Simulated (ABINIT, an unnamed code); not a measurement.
# InP (F-43m): elastic constants by linear response, part 2 of 4

Wanted: the second derivatives of the energy of InP (F-43m) by strain, field and displacement.

ABINIT 10.8.3; DFT LDA, scalar-relativistic, plane waves, HGH norm-conserving pseudopotentials.

So far. Step 3 (Relaxing the cell and atoms): The volume changes by -6.7 % in this run and stands -6.7 % from the first cell. The relaxed cell has a = 5.727 Å (conventional setting).

The database entry behind the starting cell differs from later determinations by our own check (0.1 to 0.3 % short, probably kX units), so it need not match the best structure at ambient conditions.

### Step 6. Linear response at Γ

The derivative of the wavefunctions by k comes first, since the response to a field is built on it; then the field and the displacements that symmetry doesn't supply are solved at q = 0. Strain perturbations add the elastic and piezoelectric tensors.

It reads the wavefunctions written in step 4.

dfpt_gamma.abi reads:

```
ndtset 2

# common to the responses
getwfk_filepath "gso_WFK"
kptopt 2
nqpt 1
qpt 0.0 0.0 0.0
asr 0
chneut 0

# d/dk
rfelfd1 2
rfdir1 1 1 1
iscf1 -3
tolwfr1 1.0d-20

# displacements, field, strain
rfphon2 1
rfatpol2 1 2
rfdir2 1 1 1
rfelfd2 3
getddk2 1
rfstrs2 3
tolvrs2 1.0d-10
prtwf2 0

# basis, mesh and filling
ecut 31.0
ecutsm 3.0
ixc 7
ngkpt 6 6 6
nshiftk 4
shiftk 
    0.5 0.5 0.5
    0.5 0.0 0.0
    0.0 0.5 0.0
    0.0 0.0 0.5
istwfk *1
occopt 1
nband 4
nstep 100
diemac 9.0
prtebands 0
prtgsr 0
useylm 1

# cell and atoms
acell 7.653106437 7.653106437 7.653106437
rprim 
    -0.7071067812 0.0 0.7071067812
    0.0 0.7071067812 0.7071067812
    -0.7071067812 0.7071067812 0.0
ntypat 2
znucl 49 15
natom 2
typat 1 2
xred 
    0.0 0.0 0.0
    0.25 0.25 0.25
pp_dirpath "./pseudo"
pseudos "In.hgh, P.hgh"
```

Launch:

```bash
$ OMP_NUM_THREADS=1 mpirun -n 4 abinit dfpt_gamma.abi > dfpt_gamma.log
```

Numbers of over 12 decimals in the logs are rounded to 6 here.

dfpt_gamma.abo, the main output file:

```text
[banners, grids, parts of the stress and lines that vanish by symmetry left out]
- input  file    -> dfpt_gamma.abi
- output file    -> dfpt_gamma.abo
- root for input  files -> dfpt_gammai
[...]
DATASET    1 : space group F-4 3 m (#216); Bravais cF (face-center cubic)
[...]
nfft =       64000          nkpt =         432
[...]
DATASET    2 : space group F-4 3 m (#216); Bravais cF (face-center cubic)
[...]
nfft =       64000          nkpt =         432
[...]
== DATASET  1 ==================================================================
[...]
cutoff_energies: {ecut:  31.0, pawecutdg:  -1.0, }
[...]
Exchange-correlation functional for the present dataset will be:
  LDA: Perdew-Wang 92 LSD fit to Ceperley-Alder data - ixc=7
[...]
- 15.00000   5.00000     10605                znucl, zion, pspdat
[...]
Perturbation : derivative vs k along direction   1
[...]
-ETOT  1  -8.311763     -8.312E+00 5.238E+02 0.000E+00
 ETOT  2  -8.336562     -2.480E-02 8.768E+00 0.000E+00
 ETOT  3  -8.336795     -2.334E-04 3.306E-02 0.000E+00
 ETOT  4  -8.336801     -5.594E-06 2.635E-03 0.000E+00
 ETOT  5  -8.336801     -1.844E-07 1.087E-05 0.000E+00
[...]
At SCF step   16   max residual=  9.98E-21 < tolwfr=  1.00E-20 =>converged.
[...]
Perturbation : derivative vs k along direction   2
[...]
-ETOT  1  -8.311763     -8.312E+00 5.238E+02 0.000E+00
[...]
At SCF step   16   max residual=  9.98E-21 < tolwfr=  1.00E-20 =>converged.
[...]
Perturbation : derivative vs k along direction   3
[...]
-ETOT  1  -8.311763     -8.312E+00 5.238E+02 0.000E+00
[...]
At SCF step   16   max residual=  9.98E-21 < tolwfr=  1.00E-20 =>converged.
[...]
1        1       3.7109994680   -0.0000000000
     1        2      -1.8554997340    0.0000000000
     1        3      -1.8554997340   -0.0000000000
     2        1      -1.8554997340    0.0000000000
     2        2       3.7109994680   -0.0000000000
     2        3       1.8554997340   -0.0000000000
     3        1      -1.8554997340   -0.0000000000
     3        2       1.8554997340   -0.0000000000
     3        3       3.7109994680    0.0000000000
[...]
== DATASET  2 ==================================================================
[...]
cutoff_energies: {ecut:  31.0, pawecutdg:  -1.0, }
[...]
Exchange-correlation functional for the present dataset will be:
  LDA: Perdew-Wang 92 LSD fit to Ceperley-Alder data - ixc=7
[...]
Perturbation : displacement of atom   1   along direction   1
[...]
-ETOT  1   5.997161     -2.736E+01 6.450E-02 4.645E+03
[...]
At SCF step   10       vres2   =  1.56E-12 < tolvrs=  1.00E-10 =>converged.
[...]
Perturbation : displacement of atom   2   along direction   1
[...]
-ETOT  1   53.272769765141     -1.418E+02 2.122E+00 1.747E+05
[...]
At SCF step   10       vres2   =  8.91E-11 < tolvrs=  1.00E-10 =>converged.
[...]
Perturbation : homogeneous electric field along direction   1
[...]
-ETOT  1  -210.43276599692     -2.104E+02 7.909E+01 3.790E+04
[...]
At SCF step   10       vres2   =  4.16E-11 < tolvrs=  1.00E-10 =>converged.
[...]
-ETOT  1   2.136892     -4.972E+00 6.546E+03 3.209E+03
[...]
At SCF step    9       vres2   =  3.75E-11 < tolvrs=  1.00E-10 =>converged.
[...]
-ETOT  1   2.136911     -4.972E+00 6.546E+03 3.209E+03
[...]
-ETOT  1   2.137088     -4.972E+00 6.546E+03 3.209E+03
[...]
-ETOT  1   1.308622     -3.681E+00 1.270E+03 2.340E+03
[...]
-ETOT  1   1.308794     -3.681E+00 1.270E+03 2.340E+03
[...]
At SCF step    9       vres2   =  8.17E-12 < tolvrs=  1.00E-10 =>converged.
[...]
-ETOT  1   1.308380     -3.682E+00 1.270E+03 2.339E+03
[...]
ETOT  8  0.816268     -3.040E-11 8.837E-12 8.840E-10
 ETOT  9  0.816268     -6.279E-13 4.529E-13 9.852E-12
 At SCF step    9       vres2   =  9.85E-12 < tolvrs=  1.00E-10 =>converged.
[...]
Dielectric tensor, in cartesian coordinates,
[...]
1    4   1    4         9.6935405218        -0.0000000000
   1    4   2    4        -0.0000000000        -0.0000000000
   1    4   3    4        -0.0000000000        -0.0000000000
   2    4   1    4        -0.0000000000        -0.0000000000
   2    4   2    4         9.6935405218        -0.0000000000
   2    4   3    4        -0.0000000000        -0.0000000000
   3    4   1    4        -0.0000000000        -0.0000000000
   3    4   2    4        -0.0000000000        -0.0000000000
   3    4   3    4         9.6935405218        -0.0000000000
  Effective charges, in cartesian coordinates,
[...]
1    1   1    4         2.3544578637         0.0000000000
   2    1   1    4         0.0000000000         0.0000000000
   3    1   1    4        -0.0000000000         0.0000000000
   1    2   1    4        -2.3603300648         0.0000000000
   2    2   1    4         0.0000000000         0.0000000000
[...]
Effective charges, in cartesian coordinates,
[...]
Rigid-atom elastic tensor , in cartesian coordinates,
[...]
Rigid-atom proper piezoelectric tensor, in cartesian coordinates,
[...]
2    4   2    6         0.0124225214         0.0000000000
   2    4   3    6         0.0000000000         0.0000000000
   3    4   1    5         0.0000000000         0.0000000000
   3    4   2    5        -0.0000000000         0.0000000000
   3    4   3    5         0.0000000000         0.0000000000
   3    4   1    6         0.0000000000         0.0000000000
   3    4   2    6         0.0000000000         0.0000000000
   3    4   3    6         0.0124225219         0.0000000000
  Phonon wavevector (reduced coordinates) :  0.00000  0.00000  0.00000
 Phonon energies in Hartree :
[...]
Phonon frequencies in cm-1    :
-  6.447753E-01  6.447753E-01  6.447756E-01  3.115029E+02  3.115029E+02
-  3.115029E+02
  Phonon at Gamma, with non-analyticity in the
[...]
Phonon energies in Hartree :
[...]
Phonon frequencies in cm-1    :
-  6.447753E-01  6.447753E-01  6.601484E-01  3.115029E+02  3.115029E+02
-  3.488434E+02
  Phonon at Gamma, with non-analyticity in the
[...]
Phonon energies in Hartree :
[...]
Phonon frequencies in cm-1    :
-  6.447753E-01  6.447756E-01  6.601482E-01  3.115029E+02  3.115029E+02
-  3.488434E+02
  Phonon at Gamma, with non-analyticity in the
[...]
Phonon energies in Hartree :
[...]
Phonon frequencies in cm-1    :
-  6.447753E-01  6.447756E-01  6.601481E-01  3.115029E+02  3.115029E+02
-  3.488434E+02
[...]
fcart2     0.0000000000E+00  0.0000000000E+00  0.0000000000E+00
           strten2     0.0000000000E+00  0.0000000000E+00  0.0000000000E+00
================================================================================
```

Hardware: 4 MPI ranks of Arm Neoverse V2, shared host.

This step gave:

```yaml
miss_of_the_charge_sum_rule: 0.005872 e
largest_acoustic_frequency_at_the_zone_centre_before_the_sum_rule: 0.64 cm⁻¹
highest_optical_zone_centre_mode_no_lo_to_term: 311.5 cm⁻¹
lowest_optical_zone_centre_mode: 311.5 cm⁻¹
mean_high_frequency_dielectric_constant: 9.694
largest_born_charge_in_size_third_of_the_trace: 2.360 e
```

Born charge (rows field, columns displacement), before the sum rule (e), principal values of the symmetric part by kind of site:

```tsv
atom	atoms with these values	low	middle	high	mean
In1	1	2.35	2.35	2.35	2.35
P2	1	-2.36	-2.36	-2.36	-2.36
```

In full for P2:

```
-2.36  0.00  0.00
 0.00 -2.36  0.00
 0.00  0.00 -2.36
```

High-frequency dielectric tensor:

```
9.69 0.00 0.00
0.00 9.69 0.00
0.00 0.00 9.69
```

The acoustic modes at Γ come out as far as 0.6 cm⁻¹ from zero, where they should vanish, a small numerical error; the Born charges miss their sum rule by 0.0059 e, which is good.

### Step 7. Zone-centre analysis

anaddb reads the merged derivatives, imposes the acoustic sum rule and charge neutrality, and adds the LO-TO term along chosen directions. Relaxed-ion constants follow from the clamped ones, the internal strain and the force constants.

anaddb.abi reads:

```
ddb_filepath "gamma_DDB"
output_file "anaddb.abo"
outdata_prefix "anaddb"
asr 1
chneut 1
enunit 2
eivec 1
nph1l 1
qph1l 0.0 0.0 0.0 1.0
dieflag 3
nph2l 3
qph2l 
    1.0 0.0 0.0 0.0
    0.0 0.0 1.0 0.0
    1.0 1.0 1.0 0.0
elaflag 3
instrflag 1
piezoflag 3
```

mrgddb.in reads:

```
gamma_DDB
merged
2
dfpt_gammao_DS2_DDB
gso_DDB
```

Launch:

```bash
$ mrgddb < mrgddb.in > mrgddb.log
$ OMP_NUM_THREADS=1 anaddb anaddb.abi > anaddb.log
```

anaddb.abo, the main output file:

```text
[banners, grids, parts of the stress and lines that vanish by symmetry left out]
-outvars_anaddb: echo values of input variables ----------------------

 Flags :
[...]
Dielectric Tensor and Effective Charges
[...]
Effective charge tensors after
[...]
Phonon wavevector (reduced coordinates) :  0.00000  0.00000  0.00000
 Phonon energies in Hartree :
[...]
Phonon energies in meV     :
-  0.000000E+00  0.000000E+00  0.000000E+00  3.862114E+01  3.862114E+01
-  3.862114E+01
 Phonon frequencies in cm-1    :
-  0.000000E+00  0.000000E+00  0.000000E+00  3.115005E+02  3.115005E+02
-  3.115005E+02
 Phonon frequencies in Thz     :
-  0.000000E+00  0.000000E+00  0.000000E+00  9.338549E+00  9.338549E+00
-  9.338549E+00
 Phonon energies in Kelvin  :
-  0.000000E+00  0.000000E+00  0.000000E+00  4.481797E+02  4.481797E+02
-  4.481797E+02
[...]
-  1  0.00000000E+00  0.00000000E+00 -1.93977108E-03
-     0.00000000E+00  0.00000000E+00  0.00000000E+00
-  2  0.00000000E+00  0.00000000E+00 -1.93977105E-03
-     0.00000000E+00  0.00000000E+00  0.00000000E+00
[...]
-  1  0.00000000E+00  1.93977108E-03  0.00000000E+00
-     0.00000000E+00  0.00000000E+00  0.00000000E+00
-  2  0.00000000E+00  1.93977105E-03  0.00000000E+00
-     0.00000000E+00  0.00000000E+00  0.00000000E+00
[...]
-  1  1.93977108E-03  0.00000000E+00  0.00000000E+00
-     0.00000000E+00  0.00000000E+00  0.00000000E+00
-  2  1.93977105E-03  0.00000000E+00  0.00000000E+00
-     0.00000000E+00  0.00000000E+00  0.00000000E+00
[...]
-  1  0.00000000E+00  0.00000000E+00  1.00748521E-03
-     0.00000000E+00  0.00000000E+00  0.00000000E+00
-  2  0.00000000E+00  0.00000000E+00 -3.73475633E-03
-     0.00000000E+00  0.00000000E+00  0.00000000E+00
[...]
-  1  1.12742538E-07  1.00748520E-03  0.00000000E+00
-     0.00000000E+00  0.00000000E+00  0.00000000E+00
-  2 -4.17937558E-07 -3.73475631E-03  0.00000000E+00
-     0.00000000E+00  0.00000000E+00  0.00000000E+00
[...]
-  1  1.00748520E-03 -1.12742538E-07  0.00000000E+00
-     0.00000000E+00  0.00000000E+00  0.00000000E+00
-  2 -3.73475631E-03  4.17937558E-07  0.00000000E+00
-     0.00000000E+00  0.00000000E+00  0.00000000E+00
[...]
-     1          0.000000     0.000000    -0.000000     0.000000
-     2          0.000000     0.000000     0.000000     0.000000
-     3          0.000000    -0.000000    -0.000000     0.000000
-     4         -0.000000     0.000000     2.890016     2.890016
-     5          0.000323     2.890016    -0.000000     2.890016
-     6          2.890016    -0.000323     0.000000     2.890016
[...]
-   1     Real    0.0000E+00  0.0000E+00  0.0000E+00  0.0000E+00  0.0000E+00  0.0000E+00  0.0000E+00
[...]
-   2     Real    0.0000E+00  0.0000E+00  0.0000E+00  0.0000E+00  0.0000E+00  0.0000E+00  0.0000E+00
[...]
-   3     Real    0.0000E+00  0.0000E+00  0.0000E+00  0.0000E+00  0.0000E+00  0.0000E+00  0.0000E+00
[...]
-   4     Real    0.0000E+00  0.0000E+00  1.2498E-04  0.0000E+00  0.0000E+00  0.0000E+00  1.2498E-04
[...]
-   5     Real    1.5651E-12  1.2498E-04  0.0000E+00  1.3986E-08  0.0000E+00  0.0000E+00  1.2498E-04
[...]
-   6     Real    1.2498E-04  1.5651E-12  0.0000E+00 -1.3986E-08  0.0000E+00  0.0000E+00  1.2498E-04
[...]
Phonon at Gamma, with non-analyticity in the
[...]
Phonon energies in Hartree :
[...]
Phonon energies in meV     :
-  0.000000E+00  0.000000E+00  0.000000E+00  3.862114E+01  3.862114E+01
-  4.324452E+01
 Phonon frequencies in cm-1    :
-  0.000000E+00  0.000000E+00  0.000000E+00  3.115005E+02  3.115005E+02
-  3.487906E+02
 Phonon frequencies in Thz     :
-  0.000000E+00  0.000000E+00  0.000000E+00  9.338549E+00  9.338549E+00
-  1.045648E+01
 Phonon energies in Kelvin  :
-  0.000000E+00  0.000000E+00  0.000000E+00  4.481797E+02  4.481797E+02
-  5.018319E+02
[...]
-  1  0.00000000E+00  0.00000000E+00 -1.93977108E-03
-     0.00000000E+00  0.00000000E+00  0.00000000E+00
-  2  0.00000000E+00  0.00000000E+00 -1.93977105E-03
-     0.00000000E+00  0.00000000E+00  0.00000000E+00
[...]
Phonon at Gamma, with non-analyticity in the
[...]
Phonon energies in Hartree :
[...]
Phonon energies in meV     :
-  0.000000E+00  0.000000E+00  0.000000E+00  3.862114E+01  3.862114E+01
-  4.324452E+01
 Phonon frequencies in cm-1    :
-  0.000000E+00  0.000000E+00  0.000000E+00  3.115005E+02  3.115005E+02
-  3.487906E+02
 Phonon frequencies in Thz     :
-  0.000000E+00  0.000000E+00  0.000000E+00  9.338549E+00  9.338549E+00
-  1.045648E+01
 Phonon energies in Kelvin  :
-  0.000000E+00  0.000000E+00  0.000000E+00  4.481797E+02  4.481797E+02
-  5.018319E+02
[...]
Phonon at Gamma, with non-analyticity in the
[...]
Phonon energies in Hartree :
[...]
Phonon energies in meV     :
-  0.000000E+00  0.000000E+00  0.000000E+00  3.862114E+01  3.862114E+01
-  4.324452E+01
 Phonon frequencies in cm-1    :
-  0.000000E+00  0.000000E+00  0.000000E+00  3.115005E+02  3.115005E+02
-  3.487906E+02
 Phonon frequencies in Thz     :
-  0.000000E+00  0.000000E+00  0.000000E+00  9.338549E+00  9.338549E+00
-  1.045648E+01
 Phonon energies in Kelvin  :
-  0.000000E+00  0.000000E+00  0.000000E+00  4.481797E+02  4.481797E+02
-  5.018319E+02
[...]
-  1  0.00000000E+00  1.93977107E-03  0.00000000E+00
-     0.00000000E+00  0.00000000E+00  0.00000000E+00
-  2  0.00000000E+00  1.93977105E-03  0.00000000E+00
-     0.00000000E+00  0.00000000E+00  0.00000000E+00
[...]
-  1  1.93977108E-03  0.00000000E+00  0.00000000E+00
-     0.00000000E+00  0.00000000E+00  0.00000000E+00
-  2  1.93977105E-03  0.00000000E+00  0.00000000E+00
-     0.00000000E+00  0.00000000E+00  0.00000000E+00
[...]
-  1  1.41115472E-04  6.31281307E-04 -7.72396779E-04
-     0.00000000E+00  0.00000000E+00  0.00000000E+00
-  2 -5.23116267E-04 -2.34016523E-03  2.86328150E-03
-     0.00000000E+00  0.00000000E+00  0.00000000E+00
[...]
-  1  8.10413921E-04 -5.27416544E-04 -2.82997377E-04
-     0.00000000E+00  0.00000000E+00  0.00000000E+00
-  2 -3.00421137E-03  1.95513766E-03  1.04907371E-03
-     0.00000000E+00  0.00000000E+00  0.00000000E+00
[...]
Direction                     Dielectric constant
[...]
Elastic Tensor (clamped ion) (unit:10^2GP):
[...]
Elastic Tensor (relaxed ion) (unit:10^2GP):
[...]
Calculation of the tensor related to piezoelectric effetc
[...]
Proper piezoelectric constants (clamped ion) (unit:c/m^2)
[...]
Increase cutoff energy or k-points sampling.
[...]
Proper piezoelectric constants (relaxed ion) (unit:c/m^2)
[...]
0.00000000      0.00004683      0.00000000
      0.00000000      0.00000000      0.00004687
-
```

Read from the output:

```yaml
mean_static_dielectric_constant: 12.15
highest_mode_moved_by_the_lo_to_term: 348.8 cm⁻¹
```

No LO-TO term; unit eigenvectors of the mass-weighted matrix, from anaddb's displacements. Modes at Γ, with each element's share of the kinetic energy:

```tsv
mode	frequency (cm⁻¹)	symmetry	In %	P %
1	0.0	acoustic	79	21
2	0.0	acoustic	79	21
3	0.0	acoustic	79	21
4	311.5	T2	21	79
5	311.5	T2	21	79
6	311.5	T2	21	79
```

Displacements in mode 4 (311.5 cm⁻¹), the largest set to 1:
```
In1  0.00  0.00  0.27
P2   0.00  0.00 -1.00
```

Trace of the oscillator strength, degenerate modes summed. Infrared lines, with heights relative to the strongest:

```tsv
position (cm⁻¹)	lines merged	IR intensity, relative
312	3	100
```

Static dielectric tensor (ions relaxed, fixed cell):

```
12.15  0.00  0.00
 0.00 12.15  0.00
 0.00  0.00 12.15
```

The elastic and piezoelectric tensors in this log are not taken as results: a check by finite strains did not confirm the stiffness within 3 %.

The rule moves no optical mode by more than 0.1 cm⁻¹.

(Part 2 of 4 ends here.)

[Host names and launcher messages were left out of these logs when they were recorded.]

[Logs are printed without paths, hosts, clocks, repeated set-up lines and the standing remarks that a program may print on its own settings, such as how far it seeks lower states.]

[Hosts, paths, dates, database ids (printed as entryN), source tags and the programs' standing remarks are cut or masked in the printed files.]
